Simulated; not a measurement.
# CrBr2: parallel and opposed starts

Wanted: the moments of CrBr2 and the energy of each order that was tried.

Calculated with an electronic-structure code; PBEsol; plane-wave spin-polarised DFT, collinear, default PAW files, self-consistent single point.

In doubt: couplings from runs with rigid moments are approximate, which bears on exchange couplings and what follows from them.

### 1. The starting structure

Symmetry: C2/m, No. 12, monoclinic system. The conventional cell has a = 7.489 Å, b = 3.662 Å, c = 6.507 Å, α = 90.00°, β = 96.41°, γ = 90.00°. Cr has 6 Br at 2.55 to 3.20 Å nearest. Nearest to Br lie 3 Cr at 2.55 to 3.20 Å. Farther neighbours and most contacts between anions are not listed.

Structure file:

```cif
data_structure
_symmetry_space_group_name_H-M 'P 1'
_symmetry_Int_Tables_number 1
_cell_length_a 4.1684
_cell_length_b 4.1684
_cell_length_c 6.5067
_cell_angle_alpha 95.760
_cell_angle_beta 95.760
_cell_angle_gamma 52.115
_cell_volume 88.67
loop_
_atom_site_label
_atom_site_type_symbol
_atom_site_fract_x
_atom_site_fract_y
_atom_site_fract_z
_atom_site_occupancy
Cr1 Cr 0.00000 0.00000 0.00000 1
Br2 Br 0.64577 0.64577 0.23323 1
Br3 Br 0.35423 0.35423 0.76677 1
```

### 2. Run 1 (ferro +)

A self-consistent run from these starting moments shows which magnetic state they lead to.

All moments start parallel, the simplest order.

input.yaml

```yaml
crystal:
  lattice:
    - [3.744669, -1.831055, 0.0]
    - [3.744669, 1.831055, 0.0]
    - [-0.726847, 0.0, 6.465946]
  atoms:
    - { symbol: Cr, position: [0.0, 0.0, 0.0], spin: 3.0 }
    - { symbol: Br, position: [0.645774, 0.645774, 0.233228] }
    - { symbol: Br, position: [0.354226, 0.354226, 0.766772] }
magnetization:
  spin_polarized: true
kpoints:
  mp_grid: { grid: [10, 10, 6] }
hamiltonian:
  xc: pbesol
scf:
  occupations: { method: fermi_dirac, width: 0.1 }
  lower_state_search: "off"
checkpoint:
  write: ground.run
  compress: false
  write_wavefunctions: false
  write_every: 100000
```

Command:

```bash
$ dft run input.yaml --threads 2 --pin off --max-ram 5120MiB --backend cpu --events-out ev --progress --plain --runs-dir out
```

Numbers of over 12 decimals in the logs are rounded to 6 here.

The program printed:

```text
Engine: dft, aarch64-unknown-linux-gnu
Pseudopotentials: kind: paw
Pseudopotential: Cr, paw, valence charge 14, recommended cutoff 420 eV (normal), Cr.paw
Pseudopotential: Br, paw, valence charge 7, recommended cutoff 420 eV (normal), Br.paw
Functional definition: PBEsol
  exchange = pbesol_x
  correlation = pbesol_c
Crystal: 3 atoms, lattice volume = 88.670 Å³
Basis set: ecut = 420 eV, 1723 PW (Γ)
Bands: 20, of which v1, the nominal top of the filled ones, is band 14 counted from 1 (13 counted from 0)
Symmetry: 4 space group operations
Space group: C2/m (ITA 12), of the structure as read, at distance tolerance 4.5e-5 Å
Magnetic group: BNS 12.58 (UNI 65), of the structure as read, at distance tolerance 4.5e-5 Å
k-points: 172 of 600
Non-local potential: Cr, projectors of the file, l = 0: 3, l = 1: 2, l = 2: 3, l = 3: 1
Non-local potential: Br, projectors of the file, l = 0: 2, l = 1: 2, l = 2: 2
PAW form: soft (Blöchl's): semilocal exchange-correlation on the pseudo side does not see the compensation charge
PAW frozen core: Cr, regenerated for the run's functional, and the local potential with it (the file was generated under x = pbe(κ = 0.804, μ = 0.219515), c = pbe(β = 0.066725))
PAW frozen core: Br, regenerated for the run's functional, and the local potential with it (the file was generated under x = pbe(κ = 0.804, μ = 0.219515), c = pbe(β = 0.066725))
PAW one-centre angular grid: Cr, 590 points (default); XC on 64 Gauss nodes
PAW one-centre angular grid: Br, 110 points (default); XC on 64 Gauss nodes
Initial density: superposition of atomic densities (chi_scale 0.1, normalization cell, long waves kept (reshape's long-wave potential 0.18 eV rms))
Starting moments: Σ|m| = 3 μB on 1 of 3 sites
Initial wavefunctions: pseudopotential atomic-orbital guess
Functional: x = pbesol(κ = 0.804, μ = 0.123457), c = pbesol(β = 0.046)
SCF iter   1: F=—  HF=-8825.106506 eV  |F-HF|=—  |Δ(HF+E_count)|=         —  Δρ=8.32e-2 (↑8.32e-2 ↓2.10e-2)  dr2=1.36e1  dr2_m=1.43e0  M=3.861 μB ∫|m|=4.026 μB  β_m=0.30  ethr=3.10e-3  ⟨swp⟩=6.0  Hψ=33741  notcnv=0
preconditioner: auto → Kerker (q_TF=auto, 2.251 Å⁻¹)  [metal: Δε(μ)=0.011 eV  Ē_g=8.339 eV  σ=0.100 eV  W_gap=0.03  n_scr=22 (ndim 8)  ℏωp=17.6 eV  f_vac=0.077  D(μ)=1.29/eV (n_scr^D=2)]
spin=Collinear: Kerker preconditioning applied to the charge; magnetization (m = ρ↑ − ρ↓) channel mixes plain (no charge-response kernel on spin).
SCF iter   2: F=—  HF=-8823.791285 eV  |F-HF|=—  |Δ(HF+E_count)|=    1.32e0  Δρ=3.38e-2 (↑3.38e-2 ↓3.05e-2)  dr2=1.53e0  dr2_m=7.09e-1  M=3.999 μB ∫|m|=4.139 μB  β_m=0.30  ethr=3.10e-3  ⟨swp⟩=3.0  Hψ=17565  notcnv=0
Mixer restart at iter 2: flushing history
preconditioner: auto → Resta (q_TF=auto, 2.251 Å⁻¹)  ε∞=4.9  [insulator: Δε(μ)=0.476 eV  Ē_g=8.935 eV  σ=0.100 eV  W_gap=0.83  n_scr=22 (ndim 8)  ℏωp=17.6 eV  f_vac=0.061  D(μ)=0.28/eV (n_scr^D=0)  ε∞_Penn≈4.9]
spin=Collinear: Resta preconditioning applied to the charge; magnetization (m = ρ↑ − ρ↓) channel mixes plain (no charge-response kernel on spin).
spin-set hold released at iteration 2 (the charge has settled, or the pull on large starting moments outlasts its swing): the magnetisation degrees of freedom join the quasi-Newton model from the next iteration; the mixer history was flushed
SCF iter   3: F=—  HF=-8823.692494 eV  |F-HF|=—  |Δ(HF+E_count)|=   9.88e-2  Δρ=2.35e-2 (↑2.35e-2 ↓2.30e-2)  dr2=6.44e-1  dr2_m=3.72e-1  M=4.000 μB ∫|m|=4.153 μB  β_m=0.65  ethr=3.10e-3  ⟨swp⟩=2.0  Hψ=9940  notcnv=0
SCF iter   4: F=—  HF=-8823.708313 eV  |F-HF|=—  |Δ(HF+E_count)|=   1.58e-2  Δρ=6.58e-3 (↑6.58e-3 ↓1.30e-3)  dr2=5.44e-2  dr2_m=8.96e-3  M=4.000 μB ∫|m|=4.215 μB  β_m=0.65  ethr=2.30e-3  ⟨swp⟩=2.6  Hψ=12163  notcnv=0
SCF iter   5: F=—  HF=-8823.701573 eV  |F-HF|=—  |Δ(HF+E_count)|=   6.74e-3  Δρ=3.50e-3 (↑3.50e-3 ↓1.39e-3)  dr2=2.10e-2  dr2_m=1.25e-3  M=4.000 μB ∫|m|=4.201 μB  β_m=0.58  ethr=1.94e-4  ⟨swp⟩=2.0  Hψ=15219  notcnv=0
SCF iter   6: F=—  HF=-8823.699453 eV  |F-HF|=—  |Δ(HF+E_count)|=   2.12e-3  Δρ=1.03e-3 (↑1.03e-3 ↓6.23e-4)  dr2=3.02e-3  dr2_m=7.55e-5  M=4.000 μB ∫|m|=4.207 μB  β_m=0.79  ethr=7.49e-5  ⟨swp⟩=2.0  Hψ=8737  notcnv=0
SCF iter   7: F=—  HF=-8823.700608 eV  |F-HF|=—  |Δ(HF+E_count)|=   1.15e-3  Δρ=1.58e-4 (↑1.58e-4 ↓1.34e-4)  dr2=1.46e-4  dr2_m=2.85e-6  M=4.000 μB ∫|m|=4.211 μB  β_m=0.87  ethr=1.08e-5  ⟨swp⟩=2.1  Hψ=9612  notcnv=0
SCF iter   8: F=—  HF=-8823.700829 eV  |F-HF|=—  |Δ(HF+E_count)|=   2.21e-4  Δρ=4.49e-5 (↑4.49e-5 ↓3.26e-5)  dr2=4.65e-6  dr2_m=7.53e-7  M=4.000 μB ∫|m|=4.211 μB  β_m=0.94  ethr=5.21e-7  ⟨swp⟩=2.0  Hψ=9701  notcnv=0
SCF iter   9: F=—  HF=-8823.700836 eV  |F-HF|=—  |Δ(HF+E_count)|=   6.72e-6  Δρ=2.34e-5 (↑2.34e-5 ↓7.17e-6)  dr2=9.05e-7  dr2_m=7.95e-8  M=4.000 μB ∫|m|=4.211 μB  β_m=0.97  ethr=1.66e-8  ⟨swp⟩=2.0  Hψ=10093  notcnv=0
iter 10 met the thresholds in force, and the SCF goes on: an eigenvalue changes by 0.85 meV, over its tolerance of 0.50 meV (output.eigenvalues, Limitations)
SCF iter  10: F=-8823.700837 eV  HF=-8823.700837 eV  |F-HF|=6.41e-8  |Δ(HF+E_count)|=   1.26e-6  Δρ=5.17e-6 (↑5.17e-6 ↓1.93e-6)  dr2=4.44e-8  dr2_m=4.88e-9  M=4.000 μB ∫|m|=4.211 μB  β_m=0.98  ethr=3.57e-10  ⟨swp⟩=1.7  Hψ=18938  notcnv=0
SCF iter  11: F=-8823.700837 eV  HF=-8823.700837 eV  |F-HF|=2.32e-9  |Δ(HF+E_count)|=   8.67e-8  Δρ=9.88e-7 (↑9.88e-7 ↓5.36e-7)  dr2=2.44e-9  dr2_m=9.59e-11  M=4.000 μB ∫|m|=4.211 μB  ethr=1.58e-10  ⟨swp⟩=1.0  Hψ=18058  notcnv=0
SCF 1 converged in 11 iterations: F = -8823.700837 eV  dr2 = 2.44e-9
  greatest PAW one-centre occupation: 1.000 electrons in one spin orbital (limit 2), on the Cr atom at site 0 (counted from 0), in its partial waves of l = 0
SCF converged after 11 iterations
an eigenvalue changed by more than its tolerance at an iteration that met the thresholds in force, so the SCF went on 1 time: the last check found none over its tolerance
Magnetization: 4.0000 μB (16.0000 up, 12.0000 down)
Absolute magnetization: 4.2068 μB (∫|ρ↑−ρ↓|, with the PAW one-centre terms)
Spin contamination: 0.0394 ħ² per cell (⟨S²⟩ above its minimum at these occupations)
Per-site moments (μB) at R_I (Å): [(3.501108, 1.049847), (-0.020760, 1.049847), (-0.020760, 1.049847)]
Free energy (F): -8823.700837 eV
Harris-Foulkes:  -8823.700837 eV  (|F-HF|=2.32e-9)
Internal energy: -8823.686363 eV  (E = F + TS)
E sigma→0 (E₀):  -8823.693600 eV
Entropy (-TS):   -0.014474 eV (-4.825 meV/atom)
Fermi energy:    4.827440 eV
--- Per-component energies (eV) ---
  E_band       = -375.268182
  E_kinetic    = 606.236796
  E_local      = -3158.228402  (includes V_loc(G=0)·N_el)
  E_nonlocal   = 228.532782
  E_hartree    = 1298.966431
  E_xc         = -657.791926
  E_vxc        = -380.093701  (∫ρ·V_xc dr)
  E_paw        = -5578.410612  (= ΣΔE_a)
  E_vpaw       = -269.647000  (= ΣTr[D̂ρ^β])
  E_aug_tail   = 0.000341  (compensation charges beyond the density's cutoff)
  E_ewald      = -1563.336315
  E_core_change = 0.344540  (= ΣΔE_core)
  E_smearing   = -0.014474  (= −TS)
  E_closure    = 0.000000  (closes the sum)
  Σ components = -8823.700837   (vs F -8823.700837, Δ=0.00e0)
```

It took 17 s on 2 threads of Arm Neoverse V2, shared host; peak memory 0.65 GiB; 33 s of CPU time.

Site moment by atom:

```csv
atom,site moment (μB)
Cr1,3.50
Br2,-0.02
Br3,-0.02
```

The run ends ferromagnetic, with moments up to 3.50 μB.

### 3. Start 2: antiferro q=(1/2,1/2,0) +−

Wavevectors q are in fractions of the reciprocal vectors of the first cell as typed.

Now an order with opposed moments, at the same cutoff and smearing.

The cell is doubled to 6 atoms to hold this order.

input.yaml, the sections that differ from step 2:

```yaml
crystal:
  lattice:
    - [7.489338, -3.66211, 0.0]
    - [7.489338, 0.0, 0.0]
    - [-0.726847, 0.0, 6.465946]
  atoms:
    - { symbol: Cr, position: [0.0, 0.0, 0.0], spin: 3.0 }
    - { symbol: Cr, position: [0.5, 0.0, 0.0], spin: -3.0 }
    - { symbol: Br, position: [0.0, 0.645774, 0.233228] }
    - { symbol: Br, position: [0.5, 0.645774, 0.233228] }
    - { symbol: Br, position: [0.0, 0.354226, 0.766772] }
    - { symbol: Br, position: [0.5, 0.354226, 0.766772] }
kpoints:
  mp_grid: { grid: [5, 10, 6] }
# magnetization, hamiltonian, scf, checkpoint: as in step 2
```

The program printed:

```text
[...]
Crystal: 6 atoms, lattice volume = 177.340 Å³
Basis set: ecut = 420 eV, 3469 PW (Γ)
Bands: 38, of which v1, the nominal top of the filled ones, is band 28 counted from 1 (27 counted from 0)
[... 1 set-up line as in the run before ...]
[...]
k-points: 96 of 300
[...]
Starting moments: Σ|m| = 6 μB on 2 of 6 sites
Starting magnetic order: antiferromagnet; a translation exchanges its spin sublattices: spin-degenerate at every k-point
[...]
SCF iter   1: F=—  HF=-17650.409096 eV  |F-HF|=—  |Δ(HF+E_count)|=         —  Δρ=5.99e-2 (↑5.99e-2 ↓5.99e-2)  dr2=2.93e1  dr2_m=2.49e0  M=0.000 μB ∫|m|=7.643 μB  β_m=0.30  ethr=3.10e-3  ⟨swp⟩=8.4  Hψ=17197  notcnv=0
[...]
SCF iter  11: F=-17647.432425 eV  HF=-17647.432425 eV  |F-HF|=1.47e-8  |Δ(HF+E_count)|=   1.94e-7  Δρ=9.38e-7 (↑9.38e-7 ↓9.38e-7)  dr2=9.00e-9  dr2_m=1.85e-10  M=0.000 μB ∫|m|=8.318 μB  ethr=1.79e-10  ⟨swp⟩=2.2  Hψ=6736  notcnv=0
SCF 1 converged in 11 iterations: F = -17647.432425 eV  dr2 = 9.00e-9
[...]
SCF converged after 11 iterations
Magnetization: 0.0000 μB (28.0000 up, 28.0000 down)
Absolute magnetization: 8.3151 μB (∫|ρ↑−ρ↓|, with the PAW one-centre terms)
[...]
Per-site moments (μB) at R_I (Å): [(3.481438, 1.049847), (-3.481438, 1.049847), (0.048576, 1.049847), (-0.048576, 1.049847), (0.048576, 1.049847), (-0.048576, 1.049847)]
Free energy (F): -17647.432425 eV
[...]
Internal energy: -17647.416887 eV  (E = F + TS)
E sigma→0 (E₀):  -17647.424656 eV
Entropy (-TS):   -0.015538 eV (-2.590 meV/atom)
Fermi energy:    4.760894 eV
[...]
```

Elapsed: 15 s, on 2 threads; peak memory 0.99 GiB.

Site moment by atom:

```csv
atom,site moment (μB)
Cr1,3.48
Cr2,-3.48
Br3,0.05
Br4,-0.05
Br5,0.05
Br6,-0.05
```

The run ends antiferromagnetic, with moments up to 3.48 μB, 5.13 meV an atom below the first run in free energy.

### 4. Order 3, typed as antiferro q=(0,1/2,0) +−

The density is converged from the given moments; the state reached depends on that start.

This order needs a doubled cell of 6 atoms.

This run holds the same structure in another cell (a 8.337 → 4.168 Å, b 7.489 → 8.337 Å, α 96.4 → 95.8°, γ 26.1 → 52.1°).

input.yaml, the sections that differ from step 3:

```yaml
crystal:
  lattice:
    - [3.744669, -1.831055, 0.0]
    - [7.489338, 3.66211, 0.0]
    - [-0.726847, 0.0, 6.465946]
  atoms:
    - { symbol: Cr, position: [0.0, 0.0, 0.0], spin: 3.0 }
    - { symbol: Cr, position: [0.0, 0.5, 0.0], spin: -3.0 }
    - { symbol: Br, position: [0.645774, 0.322887, 0.233228] }
    - { symbol: Br, position: [0.645774, 0.822887, 0.233228] }
    - { symbol: Br, position: [0.354226, 0.177113, 0.766772] }
    - { symbol: Br, position: [0.354226, 0.677113, 0.766772] }
kpoints:
  mp_grid: { grid: [10, 5, 6] }
# magnetization, hamiltonian, scf, checkpoint: as in step 3
```

The program printed:

```text
[...]
Crystal: 6 atoms, lattice volume = 177.340 Å³
Basis set: ecut = 420 eV, 3447 PW (Γ)
Bands: 38, of which v1, the nominal top of the filled ones, is band 28 counted from 1 (27 counted from 0)
Symmetry: 2 space group operations
[...]
k-points: 152 of 300
[...]
Starting moments: Σ|m| = 6 μB on 2 of 6 sites
[...]
Per-site moments (μB) at R_I (Å): [(3.465755, 1.049847), (-3.465755, 1.049847), (-0.014049, 1.049847), (0.014049, 1.049847), (0.014049, 1.049847), (-0.014049, 1.049847)]
Free energy (F): -17647.446529 eV
[...]
Internal energy: -17647.427878 eV  (E = F + TS)
E sigma→0 (E₀):  -17647.437204 eV
Entropy (-TS):   -0.018651 eV (-3.108 meV/atom)
Fermi energy:    4.775011 eV
[...]
[key lines of the parts left out:]
SCF converged after 11 iterations
Magnetization: 0.0000 μB (28.0000 up, 28.0000 down)
```

The job ended after 23 s (2 threads; peak memory 1.3 GiB).

Site moment by atom:

```csv
atom,site moment (μB)
Cr1,3.47
Cr2,-3.47
Br3,-0.01
Br4,0.01
Br5,0.01
Br6,-0.01
```

The run ends antiferromagnetic, with moments up to 3.47 μB, 7.48 meV an atom below the first run in free energy.

### 5. The states side by side

Lowest of the starts tried; no proof of the ground state. Ranking, by row:

```csv
typed order,final state,order kept,energy over the lowest (meV an atom),energy (meV a magnetic atom),largest moment (μB),net moment (μB a cell),atoms
"antiferro q=(0,1/2,0) +-",antiferromagnetic,yes,0,0,3.466,0,6
"antiferro q=(1/2,1/2,0) +-",antiferromagnetic,yes,2.351,7.052,3.481,0,6
ferro +,ferromagnetic,yes,7.476,22.43,3.501,4,3
```

### 6. Check by the couplings

Couplings from a run on the lowest state (rigid moments), the nearest shells, then any above a tenth of the largest J:

```csv
pair,distance (Å),mean J (meV),range within the shell (meV)
Cr–Cr,3.66,-3.77,0
Cr–Cr,4.17,-2.10,0.057
Cr–Cr,6.51,-0.00349,0
Cr–Cr,6.65,-0.0145,0
Cr–Cr,7.32,-0.260,0
Cr–Cr,7.37,0.0643,0
Cr–Cr,7.47,0.0213,0
Cr–Cr,7.49,-0.0246,0
```

With E = −Σ J e·e over ordered pairs, summed pair by pair out to 11.61 Å, the orders cost (meV a magnetic atom):

```csv
typed order,self-consistent,from the couplings
"antiferro q=(0,1/2,0) +-",0.0,0.0
"antiferro q=(1/2,1/2,0) +-",7.1,7.2
ferro +,22.4,23.3
```

### 7. What came out

| Property | Result |
| --- | --- |
| lowest state found | antiferromagnetic (typed antiferro q=(0,1/2,0) +−) |
| largest site moment in that state | 3.47 μB |
| net moment a cell in that state | 0 μB |
| next state | antiferromagnetic, 7.05 meV a magnetic atom higher |

What this shows: Of the runs that finished, the antiferromagnetic state from the start «antiferro q=(0,1/2,0) +−» lies lowest, with moments up to 3.47 μB, 7.1 meV a magnetic atom below the next, another antiferromagnetic state. The moments on Cr change by no more than 2 % between the orders, so they keep their size. A coupling run on the lowest state with moments reads a negative rotation (-1.5 meV a cell at q = (0.25, 0.33, -0.50) of its cell, a point of a coarse mesh), so another order, collinear or not, may lie lower; for orders in the ranking the self-consistent energies outweigh this reading. The couplings rank the orders as the self-consistent runs do; the largest miss is 0.878 meV, on an order at 22.4 meV.

What this leaves open: Only 3 distinct collinear end states were compared; further patterns, canted and longer-period orders are not in the ranking. The cell is a computed entry of a database, at its computed volume; whether it is the phase that this substance takes at low temperature was not checked, so the results belong to this structure alone. The program's own search for lower states was off in the run that this rests on.

[Logs and program files are shortened in this print: banners, set-up blocks, solver, clock and traceback lines can be left out without a mark of their own.]

[Logs are printed without paths, hosts, clocks, repeated set-up lines and the standing remarks that a program may print on its own settings, such as how far it seeks lower states.]

[Hosts, paths, dates, database ids (printed as entryN), source tags and the programs' standing remarks are cut or masked in the printed files.]

[Where a cell is said to come from a database of computed structures, the database is the Materials Project.]
